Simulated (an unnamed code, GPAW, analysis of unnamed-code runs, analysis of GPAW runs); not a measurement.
# Substitutional B in diamond: charge-transition level against experiment (GPAW), part 2 of 4

Aim: the charge-transition level of substitutional B in diamond, to be set beside the measurement. Set-up: PBE, plane waves 500 eV, 64-site cell, measured lattice, k: the zone centre alone then 2x2x2 shifted, start relaxed with the unnamed code. The model is a cell of 64 host atoms with 1 C taken out and 1 B put in. The level is the Fermi energy at which two charge states have equal formation energy, after a correction for the images of the charge. The measured lattice removes the functional's error in the volume.

GPAW 26.7.0; PBE, plane waves 500 eV, 64-site cell, measured lattice, k: the zone centre alone then 2x2x2 shifted, start relaxed with the unnamed code.

So far: Starting point; Relaxation, charge 0.

### 3. Single point, charge 0

The relaxed structure is kept, and the final numbers are taken at the final level and k-points.

This step: GPAW plane-wave PAW DFT, PBE; single point of a defect supercell.

File run.py:

```python
import numpy as np
from ase.io import read, write
from ase.parallel import parprint, world
from gpaw import GPAW, PW

atoms = read('POSCAR')
magmoms = np.zeros(len(atoms))
magmoms[[7, 3, 26, 41]] = 1 / 4
atoms.set_initial_magnetic_moments(magmoms)
calc = GPAW(mode=PW(500),
            xc='PBE',
            kpts={'size': (2, 2, 2), 'gamma': False},
            occupations={'name': 'fermi-dirac', 'width': 0.01, 'fixmagmom': True},
            nbands=136,
            convergence={'density': 1e-05, 'bands': 133},
            maxiter=150,
            symmetry={'point_group': False},
            txt='gpaw.txt')
atoms.calc = calc
energy = atoms.get_potential_energy()
forces = atoms.get_forces()
parprint(f'Energy: {energy:.6f} eV, largest force {np.linalg.norm(forces, axis=1).max():.4f} eV/A')
calc.write('gs.gpw')
write('final.xyz', atoms)
parprint('Moments:', atoms.get_magnetic_moments().round(3))
for s in range(calc.get_number_of_spins()):
    parprint('Levels (eV), spin', s, calc.get_eigenvalues(kpt=0, spin=s)[-16:].round(3))
field = calc.get_electrostatic_potential()
if world.rank == 0:
    np.save('potential.npy', field)
field = calc.get_pseudo_density()
if world.rank == 0:
    np.save('density.npy', field)
field = calc.get_pseudo_density(spin=0) - calc.get_pseudo_density(spin=1)
if world.rank == 0:
    np.save('spin.npy', field)
```

File POSCAR:

```
C  B  C 
 1.0000000000000000
     7.1334799999999996    0.0000000000000000    0.0000000000000000
     0.0000000000000000    7.1334799999999996    0.0000000000000000
     0.0000000000000000    0.0000000000000000    7.1334799999999996
 C   B   C  
   7   1  56
Direct
 -0.0014235898888060 -0.0001775977503266  0.2506176130023495
 -0.0014287206244358  0.2505188968077292 -0.0000786110005215
[... 1 atom line left out ...]
  0.2451953786931484  0.2464578200261303  0.2465447229122391
  0.1251342500434570  0.1263765567436931  0.3757407646758665
  0.1251283132496341  0.3756112318251401  0.1264880380964130
  0.3743696316524333  0.1263729890600380  0.1265011439017142
  0.3764323331669816  0.3777095933541553  0.3778340473373445
[... 6 atom lines left out ...]
  0.3765680789740771  0.1256695638033611  0.6274029912469088
[... 7 atom lines left out ...]
  0.3765636912138254  0.6272766055277367  0.1257977480836843
[... 3 atom lines left out ...]
  0.2452392829306313  0.5033656504258791  0.5034626591789702
[... 9 atom lines left out ...]
  0.6260329951159881  0.1256649068897649  0.3779339929459394
  0.6260273274755099  0.3778180537409511  0.1257880781890466
[... 3 atom lines left out ...]
  0.5021216699282818  0.2465018574384452  0.5034428091198124
[... 6 atom lines left out ...]
  0.5021152032388119  0.5033462265261835  0.2466055571754599
[... 14 atom lines left out ...]
  0.8751523464003544  0.8764067846268582  0.8765298690120389
```

Run with:

```
$ OMP_NUM_THREADS=1 mpirun -n 4 gpaw python run.py > stdout
```

Log:

```text
__  _  _
 | _ |_)|_||  |
 |__||  | ||/\| - 26.7.0

Input parameters:
  mode=PW(ecut=500.0),
  convergence={'density': 1e-05, 'bands': 133},
  kpts=MonkhorstPack(size=(2, 2, 2), gamma=False),
  maxiter=150,
  nbands=136,
  occupations=Occupations(name='fermi-dirac', width=0.01, fixmagmom=True),
  symmetry=Symmetry(point_group=False),
  xc=XC(name='PBE')

Diagonalizing LCAO Hamiltonian
Converting LCAO to pw mode
     .---C-------------.
    /|       C         |
   / |     C  C  C  C  |
  /  |C C      C C  C  |
 *   | C C  C   C C  C |
 |  C|C   C  C C   C  C|
 |   C C   C  C C  CC  |
 |   |C C  C   C C  C  C
 |   C CCB      CCC    |
 |  C.----C-CC-----C-C-.
 |  /CC       CC      /
 | /   CC C      C   /
 |/        C        /
 *------------C----*

Atoms  # Å, Bohr magnetons
|    | symbol |         x |         y |         z |    initial magnetic moments |
|----|--------|-----------|-----------|-----------|-----------------------------|
|  0 |      C | -0.010155 | -0.001267 |  1.787776 | ( 0.0000,  0.0000,  0.0000) |
|  1 |      C | -0.010192 |  1.787072 | -0.000561 | ( 0.0000,  0.0000,  0.0000) |
|  2 |      C |  1.778153 | -0.001235 | -0.000497 | ( 0.0000,  0.0000,  0.0000) |
|  3 |      C |  1.749096 |  1.758102 |  1.758722 | ( 0.0000,  0.0000,  0.2500) |
|  4 |      C |  0.892643 |  0.901505 |  2.680339 | ( 0.0000,  0.0000,  0.0000) |
|  5 |      C |  0.892600 |  2.679415 |  0.902300 | ( 0.0000,  0.0000,  0.0000) |
|  6 |      C |  2.670558 |  0.901479 |  0.902393 | ( 0.0000,  0.0000,  0.0000) |
|  7 |      B |  2.685273 |  2.694384 |  2.695272 | ( 0.0000,  0.0000,  0.2500) |
|  8 |      C | -0.004126 |  0.004711 |  5.353985 | ( 0.0000,  0.0000,  0.0000) |
|  9 |      C | -0.003755 |  1.789415 |  3.571306 | ( 0.0000,  0.0000,  0.0000) |
| 10 |      C |  1.780508 |  0.005122 |  3.571247 | ( 0.0000,  0.0000,  0.0000) |
[...]
| 59 |      C |  5.343848 |  5.352833 |  5.353634 | ( 0.0000,  0.0000,  0.0000) |
| 60 |      C |  4.459334 |  4.468365 |  6.250953 | ( 0.0000,  0.0000,  0.0000) |
| 61 |      C |  4.459361 |  6.250043 |  4.469186 | ( 0.0000,  0.0000,  0.0000) |
| 62 |      C |  6.241162 |  4.468394 |  4.469226 | ( 0.0000,  0.0000,  0.0000) |
| 63 |      C |  6.242882 |  6.251830 |  6.252708 | ( 0.0000,  0.0000,  0.0000) |

Unit cell  # Å
| periodic |        x |        y |        z |  lengths |    angles |
|----------|----------|----------|----------|----------|-----------|
|      yes | 7.133480 | 0.000000 | 0.000000 | 7.133480 | 90.000000 |
|      yes | 0.000000 | 7.133480 | 0.000000 | 7.133480 | 90.000000 |
|      yes | 0.000000 | 0.000000 | 7.133480 | 7.133480 | 90.000000 |

Number of symmetries: 1
Symmetry operations  # r_c * U_cc + t_c -> r_c
|   | kind |            matrix            |
|---|------|------------------------------|
| 0 |  E   |  1, 0, 0,  0, 1, 0,  0, 0, 1 |

BZ-sampling:
  Number of BZ points: 8
  Number of IBZ points: 4

  Monkhorst-Pack size: [2, 2, 2]
  Monkhorst-Pack shift: [0, 0, 0]

K-points  # in reciprocal-cell coordinates
|   |                                coordinates |     weight |
|---|--------------------------------------------|------------|
| 0 | (  0.25000000,  -0.25000000,  -0.25000000) | 0.25000000 |
| 1 | (  0.25000000,  -0.25000000,   0.25000000) | 0.25000000 |
| 2 | (  0.25000000,   0.25000000,  -0.25000000) | 0.25000000 |
| 3 | (  0.25000000,   0.25000000,   0.25000000) | 0.25000000 |

Plane wave coefficients: 9228
Cutoff: 500.0 eV

Spin-components: 2 (collinear spins)
Bands:           136
Projectors:      320
Spin-degeneracy: 1
Datatype:        complex128

Density:
  Valence electrons: 255.0
  Components: 2
  Grid points: [40 40 40]
  Charge: 0.0  # |e|

Potential:
  Grid points: [40 40 40]

species:
  C:
    name:    Carbon
    Z:       6.0
    valence: 4
    core:    2
    charge:  0.0  # [|e|]
    compensation charges:
      type: gauss
      rc: 0.20  # [Å]
      lmax: 2
    cutoffs:
      filter: 1.14  # [Å]
      core: 1.14  # [Å]
    projectors
    | kind |    occ | energy [eV] | rcut [Å] |
    |------|--------|-------------|----------|
    |   2s |  2.000 |     -13.751 |    0.635 |
    |   2p |  2.000 |      -5.284 |    0.635 |
    |    s |        |      13.461 |    0.635 |
    |    p |        |      21.927 |    0.635 |
    |    d |        |       0.000 |    0.635 |

    Using partial waves for C as LCAO basis

  B:
    name:    Boron
    Z:       5.0
    valence: 3
    core:    2
    charge:  0.0  # [|e|]
    compensation charges:
      type: gauss
      rc: 0.20  # [Å]
      lmax: 2
    cutoffs:
      filter: 1.14  # [Å]
      core: 1.38  # [Å]
    projectors
    | kind |    occ | energy [eV] | rcut [Å] |
    |------|--------|-------------|----------|
    |   2s |  2.000 |      -9.443 |    0.635 |
    |   2p |  1.000 |      -3.606 |    0.635 |
    |    s |        |      17.768 |    0.635 |
    |    p |        |      23.605 |    0.635 |
    |    d |        |       0.000 |    0.635 |

    Using partial waves for B as LCAO basis

Reference energy: -65410.060842  # eV

eigensolver:
  PPCG
  Converge bands: 133
  niter=2

density mixing:
  MSR1-Mixer
  Pratt-step length: 0.05
  Maximum mixing coefficient: 0.75
  Old densities: 10
  SVD Regularization: 0.005
  Good broyden scale: 1.0
  Trust region scale: 1.0
  Backstep threshold: 4.0
  History deletion threshold: 6.0
  Fourier metric: weight=20.0, sigma=0.015

occupation numbers:
  Fixed magnetic moment: 1.000
  Fermi-Dirac:
    width: 0.0100  # eV

poisson solver:
  ecut: 4000.0  # eV

xc functional:
  name: PBE with 2 nearest neighbor stencil

convergence criteria:
- Maximum integral of absolute [dens]ity change: 1e-05 electrons / valence electron
- Maximum [total energy] change in last 3 cyles: 0.0005 eV / valence electron
- Maximum integral of absolute [eigenst]ate change: 4e-08 eV^2 / valence electron
maximum number of iterations: 150

SCF iterations
|iter     | |      energy | eigst |  dens |  magmom |
|---------|-|-------------|-------|-------|---------|
|iter:   1| | -593.836040 | +0.18 |       |  +0.9938|
|iter:   2| | -591.555976 | -1.79 | -0.78 |  +0.9942|
|iter:   3| | -577.745549 | -1.22 | -0.81 |  +0.9982|
|iter:   4| | -577.576108 | -1.59 | -1.47 |  +0.9996|
|iter:   5| | -577.512795 | -1.91 | -2.19 |  +0.9997|
|iter:   6| | -577.510635c| -2.11 | -2.40 |  +0.9999|
|iter:   7| | -577.510959c| -1.95 | -2.94 |  +1.0000|
|iter:   8| | -577.510907c| -1.63 | -3.49 |  +1.0000|
|iter:   9| | -577.510916c| -1.71 | -3.83 |  +1.0000|
|iter:  10| | -577.510921c| -1.79 | -4.15 |  +1.0000|
|iter:  11| | -577.510922c| -2.00 | -4.46 |  +1.0000|
|iter:  12| | -577.510922c| -2.29 | -4.91 |  +1.0000|
|iter:  13| | -577.510922c| -2.60 | -5.24c|  +1.0000|
|iter:  14| | -577.510922c| -2.83 | -5.53c|  +1.0000|
|iter:  15| | -577.510922c| -3.07 | -5.92c|  +1.0000|
|iter:  16| | -577.510922c| -3.34 | -6.17c|  +1.0000|
|iter:  17| | -577.510922c| -3.59 | -6.59c|  +1.0000|
|iter:  18| | -577.510922c| -3.85 | -6.79c|  +1.0000|
|iter:  19| | -577.510922c| -4.14 | -7.19c|  +1.0000|
|iter:  20| | -577.510922c| -4.38 | -7.49c|  +1.0000|
|iter:  21| | -577.510922c| -4.70 | -7.86c|  +1.0000|
|iter:  22| | -577.510922c| -4.92 | -8.12c|  +1.0000|
|iter:  23| | -577.510922c| -5.22 | -8.39c|  +1.0000|
|iter:  24| | -577.510922c| -5.46 | -8.68c|  +1.0000|
|iter:  25| | -577.510922c| -5.71 | -9.09c|  +1.0000|
|iter:  26| | -577.510922c| -5.97 | -9.31c|  +1.0000|
|iter:  27| | -577.510922c| -6.22 | -9.63c|  +1.0000|
|iter:  28| | -577.510922c| -6.46 | -9.88c|  +1.0000|
|iter:  29| | -577.510922c| -6.71 |-10.37c|  +1.0000|
|iter:  30| | -577.510922c| -6.95 |-10.57c|  +1.0000|
|iter:  31| | -577.510922c| -7.18 |-10.93c|  +1.0000|
|iter:  32| | -577.510922c| -7.41c|-11.14c|  +1.0000|

Converged in 32 steps
Energy contributions relative to reference atoms: (reference = -65410.060842)

Energy contributions:
  Kinetic:         539.621007
  Coulomb:        -504.833787
  Zero:              0.696339
  External:          0.000000
  Xc:             -612.991944
  Entropy:          -0.005075
  Spinorbit:         0.000000
  ----------------------------
  Free energy:    -577.513460
  Extrapolated:   -577.510922

dipole moment: (111.772587, 1.044079, 1.237322)  # |e|*Ang

Total magnetic moment: (0.000000, 0.000000, 1.000000)

Local magnetic moments
|        x |        y |        z |
|----------|----------|----------|
| 0.000000 | 0.000000 | 0.011949 |  # C    0
| 0.000000 | 0.000000 | 0.011943 |  # C    1
| 0.000000 | 0.000000 | 0.011940 |  # C    2
| 0.000000 | 0.000000 | 0.037363 |  # C    3
| 0.000000 | 0.000000 | 0.008866 |  # C    4
| 0.000000 | 0.000000 | 0.008807 |  # C    5
| 0.000000 | 0.000000 | 0.008792 |  # C    6
| 0.000000 | 0.000000 | 0.021662 |  # B    7
| 0.000000 | 0.000000 | 0.007302 |  # C    8
| 0.000000 | 0.000000 | 0.005655 |  # C    9
[...]
Fermi levels: 14.223, 11.520
Eigenvalues  # (at kpt = [0.250, -0.250, -0.250])
| band index |      eig [eV] | occ [0-1] |      eig [eV] | occ [0-1] |
|------------|---------------|-----------|---------------|-----------|
|          0 |        -9.029 |     1.000 |        -9.007 |     1.000 |
|        ... |               |           |               |           |
|        120 |         9.928 |     1.000 |         9.958 |     1.000 |
|        121 |         9.934 |     1.000 |         9.958 |     1.000 |
|        122 |        10.162 |     1.000 |        10.193 |     1.000 |
|        123 |        10.495 |     1.000 |        10.534 |     1.000 |
|        124 |        10.495 |     1.000 |        10.544 |     1.000 |
|        125 |        10.622 |     1.000 |        10.713 |     1.000 |
|        126 |        11.460 |     1.000 |        11.493 |     0.937 |
|        127 |        11.721 |     1.000 |        11.813 |     0.000 |
|        128 |        16.978 |     0.000 |        16.995 |     0.000 |
|        129 |        17.016 |     0.000 |        17.031 |     0.000 |
|        130 |        17.065 |     0.000 |        17.081 |     0.000 |
|        131 |        17.207 |     0.000 |        17.228 |     0.000 |
|        132 |        17.257 |     0.000 |        17.275 |     0.000 |
|        133 |        17.306 |     0.000 |        17.327 |     0.000 |
|        134 |        17.862 |     0.000 |        17.882 |     0.000 |
|        135 |        17.874 |     0.000 |        17.894 |     0.000 |

Gap: 5.140 eV
Transition (v -> c):
  (s=1, k=1, n=127, [0.25, -0.25, 0.25]) -> (s=0, k=3, n=128, [0.25, 0.25, 0.25])
Direct/indirect transitions are different
Direct gap: 5.164 eV
Transition at: (s=1->0, k=2, n=127, [0.25, 0.25, -0.25])

Forces  # eV/Ang
|        x |        y |        z |
|----------|----------|----------|
[...]
|  0.13671 |  0.13442 |  0.13192 |  # C   59
| -0.14955 | -0.15132 | -0.12586 |  # C   60
| -0.14951 | -0.12501 | -0.14849 |  # C   61
| -0.12871 | -0.15177 | -0.14858 |  # C   62
| -0.12501 | -0.12378 | -0.12372 |  # C   63

# Writing to gs.gpw (mode='')
```

This step gave:

```
total moment : 1.000 μB
```

(Continued in part 3 of 4.)

[Logs are printed without paths, hosts, clocks, repeated set-up lines and the standing remarks that a program may print on its own settings, such as how far it seeks lower states.]

[Hosts, paths, dates, database ids (printed as entryN), source tags and the programs' standing remarks are cut or masked in the printed files.]

[For some hosts the program warned that the k-mesh of the response run may be too coarse for force constants and the static dielectric constant; such warnings are not shown here.]
